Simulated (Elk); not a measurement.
# Zinc-blende AlN: the rise of the dielectric function due to a long-range exchange-correlation kernel

In the random-phase approximation (RPA), the electrons of an insulator respond to the average field of all charges, but the attraction between an excited electron and the hole it leaves behind is missing. A kernel −α/q² added to the response equation imitates that attraction at almost no cost. Anyone who needs a refractive index for a wide-gap material such as AlN will ask how much this addition changes the RPA result, both at zero frequency and at photon energies below the absorption edge.

## From the Dyson equation to a closed form

We use Hartree atomic units, in which the Coulomb interaction is 4π/q² and α is a pure number. Let χ₀ be the response of independent electrons, a matrix in the reciprocal-lattice vectors G. Let v̄ be the Coulomb interaction without its long-range term v₀ = 4π/q² at G = 0. Then

χ̄ = χ₀ + χ₀ (v̄ + f_xc) χ̄

ε = 1 − v₀ χ̄₀₀, for q → 0

Setting f_xc = 0 gives the RPA with local fields, which enter through v̄.

The one approximation in solving this equation is to let the kernel act on the head alone, the element G = G′ = 0. The matrix equation then closes on that element:

χ̄₀₀ = χ̄₀₀(RPA) − χ̄₀₀(RPA) (α/q²) χ̄₀₀

1/χ̄₀₀ = 1/χ̄₀₀(RPA) + α/q²

With χ̄₀₀(RPA) = −(ε_RPA − 1) q²/4π, the factors q² cancel:

ε − 1 = (ε_RPA − 1) / [1 − (α/4π)(ε_RPA − 1)]

This holds at each frequency, with complex ε in general. For α → 0 it returns the RPA. At very high frequency ε_RPA − 1 is small and the kernel drops out, so the total oscillator strength is unchanged. Since the static value nevertheless rises, strength must have moved to lower energy, as an electron-hole attraction demands.

A bound exciton would appear as a pole below the edge, where the denominator vanishes:

ε_RPA(E) = 1 + 4π/α

## The cubic polytype of AlN

The space group F-43m with two atoms in the cell is the zinc-blende form, a metastable relative of the common wurtzite crystal. Being cubic, it has a single dielectric function for all directions. Its fundamental gap is indirect, but the optical limit admits only vertical transitions, so "edge" here means the least direct gap. The starting structure came from the Materials Project.

| quantity | symbol | value | unit | origin |
| --- | --- | --- | --- | --- |
| origin of the cell | cell | relaxed in a database (semilocal DFT) | – | structure |
| k-point mesh of the calculation | k | 13×13×13 | – | setting of the run |
| Lorentzian broadening of the spectrum | η | 0.1 | eV | setting of the run |
| least direct gap on the mesh, scissors shift included | E_g^dir | 5.495 | eV | computed [1] |
| scissors shift in both calculations | Δ | 0 | eV | chosen condition |
| static RPA dielectric constant with local fields | ε_RPA(0) | 3.448 | – | computed [2] |
| photon energy below the edge | E_b | 3.844 | eV | chosen condition |
| RPA ε₁ there | ε_RPA(E_b) | 3.904 | – | computed [2] |
| static constant without local fields (independent particles) | ε_IP(0) | 3.752 | – | computed [2] |
| strength of the kernel | α | 0.2 | – | chosen condition |

[1] Computed: Elk 11.2.3, DFT, mBJ, all-electron APW+lo, Dirac cores, scalar-relativistic bands, ground state.

[2] Computed: Elk 11.2.3, DFT, mBJ, all-electron APW+lo, Dirac cores, scalar-relativistic bands, linear-response TDDFT, optical limit.

**Zero frequency.** The nuclei are held fixed, so this is the electronic constant, without the lattice polarisation that a capacitor would also measure. The RPA susceptibility is

x = ε_RPA(0) − 1 = 3.448 − 1 = 2.448

The correction in the denominator is

αx/4π = 0.2 × 2.448/(4π) = 0.4896/(4π) = 0.03896

and therefore

ε(0) = 1 + 2.448/(1 − 0.03896) = 3.547

δε = ε(0) − ε_RPA(0) = 3.547 − 3.448 = 0.099

**Below the edge, at E_b = 3.844 eV.** We use the real part ε₁ alone. The small imaginary part left by the broadening would enter the result only in second order.

ε_RPA(E_b) − 1 = 3.904 − 1 = 2.904

1 − 0.2 × 2.904/(4π) = 1 − 0.04622 = 0.9538

ε(E_b) = 1 + 2.904/0.9538 = 4.045

The rise is 4.045 − 3.904 ≈ 0.14, larger than at zero frequency because the RPA susceptibility is itself larger. The refractive index, with absorption neglected, is

n(E_b) = √4.045 = 2.011

Since δn ≈ δε/2n, the kernel accounts for roughly 0.035 of this index.

**Bound exciton.** The pole would require

ε_c = 1 + 4π/0.2 = 63.8

The RPA value at E_b is far below this, and ε_RPA stays finite at a three-dimensional band edge. A kernel this weak binds nothing here.

## Against the full matrix solution

The reference is a computed one: the same response equation on the same mBJ bands, with the kernel kept on all reciprocal-lattice vectors.

| quantity | model | reference value | unit | model less reference |
| --- | --- | --- | --- | --- |
| static constant, against the full matrix solution with the kernel on all reciprocal-lattice vectors | 3.547 | 3.551 (a) | – | −0.0040 (−0.1 %) |
| rise over the RPA | 0.0990 | 0.103 (a) | – | −0.0040 (−3.9 %) |
| ε₁ below the edge | 4.045 | 4.049 (a) | – | −0.0040 (−0.1 %) |

(a) Full calculation, as in [2].

The first two rows contain the same miss of −0.004. The rise is the sharper test, because the RPA constant is common to both sides. The comparison tests only the restriction to the head; it does not test whether the kernel describes excitons in AlN.

The sign and size of the miss can be argued from the data. On the finite vectors the kernel −α/|q + G|² reduces the Coulomb interaction by the fraction α/4π, about 1.6 %. Local fields lower the static constant by 3.752 − 3.448 ≈ 0.30, so weakening them by that fraction should restore about 0.005. This is close to the missing 0.004, which is itself uncertain by about 0.001 through rounding. The equal miss at E_b fits the same explanation.

The input can matter more. For small α the formula gives δε ≈ αx²/4π, so the relative error of the RPA susceptibility is doubled in the rise: an assumed error of 5 % would change it by about 10 %, or 0.01.

The choice of α matters most. As a rough guide, values near 0.2 suit strongly screening semiconductors, while wide-gap materials call for values of order one. With α = 1 the closed form would give a static rise of roughly 0.6. The answer for α = 0.2 is thus a rise of about 0.10 at zero frequency and 0.14 at E_b, probably well short of the full electron-hole effect in AlN.

## Range of validity

- **Coupling:** The head-only form is good while α/4π is small and local fields are modest. As (α/4π)(ε_RPA − 1) approaches one, the result becomes very sensitive to its input. A single static α cannot produce a series of bound states; the Bethe–Salpeter equation takes over there.
- **Temperature and frequency:** The thermal energy must be far below the gap, and the photon energy well above the lattice vibrations if the result is to describe a measured index. Otherwise lattice polarisation must be added. Thermal gap shifts and phonon-assisted absorption across the indirect gap need electron-phonon theory.
- **Doping:** The crystal must be undoped. Free carriers make the long-wavelength static response metallic and screen the attraction, so a fixed −α/q² no longer applies.
- **Size:** The sample must be bulk-like. In a layer or particle a few atoms across, the Coulomb term v₀ changes form, and the response of the finite object has to be calculated instead.

Measured cost of this study's runs, whether or not they are used above (Elk, mBJ, LAPW, AlN, 2 atoms, k-mesh 13×13×13), all on 4 threads of Intel Xeon at 2.70GHz, shared host:

| run | local-field cutoff | runs | wall time |
| --- | --- | --- | --- |
| SCF | – | 1 | 1.9 min |
| – | 2.2 1/bohr | 2 | 5.3 to 5.8 min each |
